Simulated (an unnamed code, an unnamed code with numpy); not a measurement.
## ZrO2: Seebeck coefficient, 900 K against p-type doping, fitted and tested on a withheld row

System: ZrO2, 2 Zr and 4 O in the cell, space group I4_1/amd. Cell as run: a = 6.031, b = 6.031, c = 6.031 Å, angles 141.3, 141.3, 55.9°, 6 atoms. From the study “ZrO2: band edges, effective masses and transport”.

Method: DFT PBEsol, scalar-relativistic, plane waves, PAW; PAW set soft_1 (unnamed code). Settings shared by all rows: cutoff 600 eV. Semilocal functionals usually give gaps that are too small, and light masses that are too light along with them. Spin–orbit coupling is left out, which can shift and split bands of the heavier elements.

Boltzmann transport in rigid bands with a constant relaxation time, without phonon drag. Mean of the diagonal.

The table, with one value held back:

| p-type doping (cm⁻³) | Seebeck coefficient, 900 K (μV/K) |
| --- | --- |
| 1.000e17 | 1084.3 |
| 1.000e18 | 885.9 |
| 3.000e18 | ? |
| 1.000e19 | 687.5 |
| 3.000e19 | 592.8 |
| 1.000e20 | 489.2 |
| 3.000e20 | 394.9 |
| 1.000e21 | 292.4 |

**Question.** Fit the rows given and predict the Seebeck coefficient, 900 K at p-type doping = 3.000e18 cm⁻³.

**Law.** For a non-degenerate semiconductor the Seebeck coefficient moves by (k/e) ln 10 = 198 μV/K for each decade of carriers, a straight line in log10 n. Only rows with |S| over 200 μV/K (a picked bound, near the onset of degeneracy) and past any maximum of |S| are used. In symbols, S = c0 + c1 log10 n, with Seebeck coefficient, 900 K in μV/K.

**Fit.** Least squares on 7 rows: the means are 19.2791 for log10 n and 632.429 for the value; the sums about the means are Sxx = 11.8636 and Sxy = -2350.23. So c1 = Sxy/Sxx = -198.104 and c0 = 632.429 − c1 × 19.2791 = 4451.71.

| p-type doping (cm⁻³) | log10 n | computed | fit | computed − fit |
| --- | --- | --- | --- | --- |
| 1.000e17 | 17 | 1084.3 | 1083.94 | 0.36 |
| 1.000e18 | 18 | 885.9 | 885.84 | 0.06 |
| 1.000e19 | 19 | 687.5 | 687.73 | -0.23 |
| 3.000e19 | 19.477 | 592.8 | 593.24 | -0.44 |
| 1.000e20 | 20 | 489.2 | 489.63 | -0.43 |
| 3.000e20 | 20.477 | 394.9 | 395.13 | -0.23 |
| 1.000e21 | 21 | 292.4 | 291.53 | 0.87 |

The slope is -198 μV/K a decade, 100 % of the non-degenerate 198.

**Prediction.** At p-type doping = 3.000e18 cm⁻³, log10 n = 18.477, so the law predicts 791.34 μV/K. The computed value is 791.2 μV/K, 0.14 below the prediction (under 0.1 % of it). The row lies between fitted rows, so this is an interpolation. The miss is smaller than the rms residual of the fit, 0.44.

Wall times in the study that this comes from, which may hold more runs than are used here (unnamed code, PBEsol, ZrO2, 6 atoms, cutoff 600 eV), all on 4 threads of Intel Xeon Platinum 8259CL at 2.50GHz (Skylake/Cascade Lake), shared host:

| run | k-mesh | dense mesh | runs | wall time |
| --- | --- | --- | --- | --- |
| SCF | 6×6×6 | – | 1 | 7.8 s |
| cell relaxation | 8×8×8 | – | 2 | 21 to 23 s each |
| SCF, dense-mesh levels and bands, from a saved state | 8×8×8 | 12×12×12 | 1 | 14 s |
| SCF and states at listed k-points, from a saved state | 8×8×8 | – | 2 | 4.3 to 13 s each |

Each time is that of one step. Some steps read the files of earlier runs, which need not all be listed here.

[Hosts, paths, dates, database ids (printed as entryN), source tags and the programs' standing remarks are cut or masked in the printed files.]
